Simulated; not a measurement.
**TeWS (model structure) sheet: optical absorption**

A sheet has no bulk dielectric constant, so the results for TeWS (model structure) are given per area. The structure is a model built here, which may or may not match a known phase.

Calculated with an electronic-structure code; DFT, PBE, plane-wave PAW, default files, scalar-relativistic, independent-particle optical response without local fields.

This is a report of a sequence of runs, with most program output left out.

## 1. Starting point

The cell holds 3 atoms: 1 W, 1 Te and 1 S. Its edges and angles: a = 3.384 Å, b = 3.384 Å, c = 30.517 Å, α = 90.0°, β = 90.0°, γ = 120.0°. All Se replaced by Te in a single layer of WSeS. Vacuum lies along c. The height across the vacuum is the one that the program set for its solve, not the one typed.

As a file:

```cif
data_structure
_symmetry_space_group_name_H-M 'P 1'
_symmetry_Int_Tables_number 1
_cell_length_a 3.3841
_cell_length_b 3.3841
_cell_length_c 30.5170
_cell_angle_alpha 90.000
_cell_angle_beta 90.000
_cell_angle_gamma 120.000
_cell_volume 302.66
loop_
_atom_site_label
_atom_site_type_symbol
_atom_site_fract_x
_atom_site_fract_y
_atom_site_fract_z
_atom_site_occupancy
W1 W 0.00000 0.00000 0.31204 1
Te2 Te 0.33333 0.66667 0.36999 1
S3 S 0.33333 0.66667 0.25994 1
```

## 2. Relaxation

The structure was built or cut out here, so it is relaxed before any spectrum is computed.

This step: DFT, PBE, plane-wave PAW, default files, scalar-relativistic, relaxation.

input.yaml reads:

```yaml
crystal:
  lattice:
    - [3.38408055, 0.0, 0.0]
    - [-1.69204028, 2.93069973, 0.0]
    - [0.0, 0.0, 19.22355968]
  atoms:
    - { symbol: W, position: [0.0, 0.0, 0.49535675] }
    - { symbol: Te, position: [0.33333333, 0.66666667, 0.58735373] }
    - { symbol: S, position: [0.33333333, 0.66666667, 0.41264627] }
  periodic: [true, true, false]
kpoints:
  mp_grid: { grid: [9, 9, 1] }
scf:
  occupations: { method: fermi_dirac, width: 0.05 }
hamiltonian:
  xc: pbe
  pseudopotentials: { kind: paw }
output:
  forces: true
  stress: true
relax:
  f_tol: 0.02
  max_steps: 50
  cell: {}
```

Launch:

```
> dft run input.yaml --threads 4 --pin off --max-ram 8192MiB --backend cpu --events-out ev --progress --plain --runs-dir out
```

Wall time 20 s (4 threads of AMD EPYC 7R43, shared host); peak memory 0.69 GiB; 72 s of CPU time.

With the open boundary the program solves in a cell lengthened to 30.5 Å along the normal; volumes below are of that cell.

Relaxation path:

```csv
step,energy less that of the first step (eV),largest force component (eV/Å),volume (Å³)
1,0.0000,3.3108,302.66
2,0.1445,2.7591,302.92
3,-0.1991,0.4612,302.76
4,-0.2055,0.0251,302.61
5,-0.2073,0.0853,298.57
6,-0.2077,0.0172,299.52
7*,-0.2076,0.0172,299.52
```

Relaxation steps marked * repeat the geometry before them on a plane-wave basis chosen anew for their cell, so energy and pressure can jump there. Relaxation step 2 was tried and not accepted.

Forces are held to the 6 operations that the run works with; a distortion that breaks them can't arise in this run.

```csv
cell as run,before,after,change
a (Å),3.384,3.366,-0.5 %
b (Å),3.384,3.366,-0.5 %
```

The atoms that moved most (Å, along periodic axes as changes of fractional coordinates times the final cell, across vacuum about the mean position):

```csv
atom,dx,dy,dz,length
W1,0.000,0.000,-0.085,0.085
Te2,0.000,0.000,0.058,0.058
S3,0.000,0.000,0.026,0.026
```

The relaxed structure:

```xyz
3
Lattice="3.3665 0.0000 0.0000 -1.6832 2.9155 0.0000 0.0000 0.0000 30.5170" Properties=species:S:1:pos:R:3
W     0.0000    0.0000    9.4380
Te    0.0000    1.9436   11.3493
S     0.0000    1.9436    7.9587
```

The relaxation ends with a largest force component of 0.017 eV/Å.

## 3. Ground state and bands

The self-consistent density comes first; it also tells whether there is a gap, which decides the occupations and the need for a Drude term.

This step: DFT, PBE, plane-wave PAW, default files, scalar-relativistic, ground state.

input.yaml reads:

```yaml
crystal:
  lattice:
    - [3.3664960631, 2.9e-09, 0.0]
    - [-1.683248034, 2.9154711109, 0.0]
    - [0.0, 0.0, 30.5169985677]
  atoms:
    - { symbol: W, position: [0.0, 0.0, 0.3092705358] }
    - { symbol: Te, position: [0.3333333333, 0.6666666667, 0.3719017568] }
    - { symbol: S, position: [0.3333333333, 0.6666666667, 0.2607971367] }
  periodic: [true, true, false]
kpoints:
  mp_grid: { grid: [9, 9, 1] }
  band_path:
    path:
      - [0.0, 0.0, 0.0]
      - [0.5, 0.0, 0.0]
      - [0.33333333, 0.33333333, 0.0]
      - [0.0, 0.0, 0.0]
    npoints: 20
scf:
  occupations: { method: fermi_dirac, width: 0.05 }
  n_extra_bands: 7
hamiltonian:
  xc: pbe
  pseudopotentials: { kind: paw }
output:
  forces: true
  stress: true
  populations: true
  write_bands: true
```

Elapsed: 11 s, on 4 threads; peak memory 0.79 GiB.

Numbers from this step:

```
free energy                  : -18267.9592 eV
Fermi energy                 : -4.391 eV
gap by band count            : 1.210 eV
electrons                    : 36
symmetry operations          : 6
gap on the path              : 1.210 eV
least direct gap on the path : 1.544 eV
```

There is a gap, 1.21 eV on the path, so no carriers' term is needed. The cell is left with forces up to 0.02 eV/Å after its relaxation.

Electronic bands along the path, in eV, zero at the Fermi level; v1 is the highest filled band, c1 the lowest empty one:

```csv
point,v4,v3,v2,v1,c1,c2,c3,c4
Γ,-3.32,-1.58,-1.58,-0.59,2.01,2.01,2.95,2.96
halfway,-3.50,-2.62,-1.83,-1.36,0.92,1.67,2.26,3.15
M,-3.87,-2.81,-1.57,-1.43,1.46,1.48,2.42,3.48
halfway,-4.07,-3.33,-2.75,-1.06,1.08,1.87,2.48,2.95
K,-4.31,-4.08,-2.82,-0.92,0.62,1.79,2.63,4.05
halfway,-3.87,-2.63,-2.34,-1.16,0.70,1.51,2.07,3.24
Γ,-3.32,-1.58,-1.58,-0.59,2.01,2.01,2.95,2.96
```

## 4. Spectrum

With the density converged, the vertical transitions are summed over the zone.

This step: DFT, PBE, plane-wave PAW, default files, scalar-relativistic, independent-particle optical response without local fields.

input.yaml, the sections that differ from step 3:

```yaml
kpoints:
  mp_grid: { grid: [9, 9, 1] }
scf:
  occupations: { method: fixed }
output:
  optics:
    e_range: [0, 12]
    de: 0.05
    sigma: 0.1
    nscf_kmesh: { grid: [18, 18, 1] }
    bands: { spectra_wanted_up_to: 12 }
# crystal, hamiltonian: as in step 3
```

The job ended after 74 s (4 threads; peak memory 1.4 GiB).

This step gave:

```
static polarisability along x                         : 8.669 Å
onset (0.5 % absorbance, or the direct gap if higher) : 1.544 eV
strongest absorbance peak                             : 3.616 eV
peak absorbance                                       : 28.55 %
least direct gap on the mesh                          : 1.544 eV
bands summed                                          : 58
spectra valid up to                                   : 16.65 eV
program's estimate of the k-sum error in Im epsilon   : 0.08 %
electrons in the f-sum                                : 23.36
```

The absorbance of the free sheet, E ∥ x or y has structure finer than the step of the table below, so its rows give means over 0.25 eV, whole bins alone (the curve runs from 0 to 12 eV). Peaks (eV: height): 2.150: 14.4, 2.850: 22.9, 3.600: 28.5, 4.550: 20.0, 5.850: 17.4, 9.000: 14.1.

The absorbance of the free sheet, E ∥ x or y by photon energy; means over each step:

```csv
photon energy (eV),"absorbance of the free sheet, E ∥ x or y (%)"
1.00,0
1.25,0.00748
1.50,1.78
1.75,5.87
2.00,11.3
2.25,11.4
2.50,7.87
2.75,17.6
3.00,18.9
3.25,15.7
3.50,24.5
3.75,24.6
4.00,14.7
4.25,13.2
4.50,17.6
4.75,15.1
5.00,13.2
5.25,16.5
5.50,15.7
5.75,15.7
6.00,15.0
6.25,14.2
6.50,14.7
6.75,10.1
7.00,10.5
7.25,11.3
7.50,11.0
7.75,10.7
8.00,10.2
8.25,10.2
8.50,12.0
8.75,11.9
9.00,13.6
9.25,12.3
9.50,12.4
9.75,11.8
10.00,11.6
10.25,10.8
10.50,11.6
10.75,10.8
11.00,9.77
11.25,9.39
11.50,9.71
11.75,9.71
```

The Im polarisability per area, E ∥ x or y has structure finer than the step of the table below, so its rows give means over 0.25 eV, whole bins alone (the curve runs from 0 to 12 eV). Peaks (eV: height): 2.150: 12.4, 2.850: 16.8, 3.600: 18.2, 4.550: 8.77.

Im polarisability per area, E ∥ x or y against photon energy; means over each step:

```csv
photon energy (eV),"Im polarisability per area, E ∥ x or y (Å)"
1.00,0
1.25,0.00854
1.50,1.85
1.75,5.61
2.00,10.0
2.25,9.19
2.50,5.41
2.75,12.7
3.00,12.5
3.25,9.10
3.50,15.2
3.75,14.3
4.00,6.88
4.25,5.65
4.50,7.56
4.75,5.99
5.00,4.79
5.25,5.99
5.50,5.37
5.75,5.15
6.00,4.68
6.25,4.20
6.50,4.23
6.75,2.64
7.00,2.63
7.25,2.78
7.50,2.60
7.75,2.45
8.00,2.23
8.25,2.18
8.50,2.53
8.75,2.45
9.00,2.76
9.25,2.39
9.50,2.35
9.75,2.18
10.00,2.07
10.25,1.87
10.50,1.98
10.75,1.77
11.00,1.56
11.25,1.45
11.50,1.48
11.75,1.45
```

Re polarisability per area, E ∥ x or y against photon energy:

```csv
photon energy (eV),"Re polarisability per area, E ∥ x or y (Å)"
0.0,8.67
0.5,8.94
1.0,9.99
1.5,14.8
2.0,13.1
2.5,9.54
3.0,3.25
3.5,7.28
4.0,-3.82
4.5,0.693
5.0,-0.756
5.5,-1.89
6.0,-2.58
6.5,-2.47
7.0,-1.31
7.5,-1.11
8.0,-1.11
8.5,-0.726
9.0,-1.11
9.5,-1.40
10.0,-1.50
10.5,-1.28
11.0,-1.68
11.5,-1.41
12.0,-1.52
```

## 5. Static response with local fields

A static field by perturbation theory: the induced potential is included, and the Born charges come with it.

This step: DFT, PBE, plane-wave PAW, default files, scalar-relativistic, static field response by perturbation theory with local fields.

Changes to input.yaml since step 4:

```diff
@@ -17,8 +17,2 @@
   pseudopotentials: { kind: paw }
-output:
-  optics:
-    e_range: [0, 12]
-    de: 0.05
-    sigma: 0.1
-    nscf_kmesh: { grid: [18, 18, 1] }
-    bands: { spectra_wanted_up_to: 12 }
+dielectric: {}
```

Run time: 60 s. Hardware: 4 threads; peak memory 1.4 GiB; 3.7 min of CPU time.

Numbers from this step:

| Quantity | Value |
| --- | --- |
| static polarisability along x | 8.300 Å |

Polarisability per area with local fields (Å):

```
8.30 0.00 0.00
0.00 8.30 0.00
0.00 0.00 0.45
```

Diagonal elements. Born, by row:

```csv
atom,Z*xx (e),Z*yy (e),Z*zz (e)
W1,-1.612,-1.612,-0.068
Te2,1.521,1.521,0.053
S3,0.091,0.091,0.014
```

The principal values of the polarisability per area with local fields are 0.45, 8.30 and 8.30 Å.

## 6. Summary of results

```
gap on the path                                                   : 1.21 eV
least direct gap on the path                                      : 1.54 eV
static polarisability along x                                     : 8.67 Å
onset (0.5 % absorbance, or the direct gap if higher)             : 1.54 eV
strongest absorbance peak                                         : 3.62 eV
peak absorbance                                                   : 28.6 %
static polarisability along x (static response with local fields) : 8.30 Å
```

At this level (PBE, independent particles) the TeWS sheet has a static in-plane polarisability of 8.67 Å (8.30 Å with local fields) and absorbs 11.6 % of green light at normal incidence. The gap is indirect (1.21 eV), so absorption without phonons can begin only at the direct gap of 1.54 eV. Lines 0.1 eV wide carry a tail of absorption under the direct gap, past the threshold already at 1.45 eV. In the base run the highest peak of the absorbance is 28.6 % of normally incident light, at 3.62 eV (E ∥ x, up to 12 eV). With local fields and the functional's kernel the static response is 8.30 against 8.67 for independent particles (-4 %). In the base spectrum excitons and phonon-assisted transitions are missing, and so are local fields; PBE gaps are as a rule too small, which pulls the onset down and the polarisability up. In the base run ε includes the program's bounded estimate of what the bands above those summed add. Spin-orbit coupling is left out although heavy atoms are present. In the base run the cell is 30.5 Å high, and the in-plane polarisability is (ε − 1) times that height over 4π; a run in another cell uses its own height.

[Logs are printed without paths, hosts, clocks, repeated set-up lines and the standing remarks that a program may print on its own settings, such as how far it seeks lower states.]

[Hosts, paths, dates, database ids (printed as entryN), source tags and the programs' standing remarks are cut or masked in the printed files.]
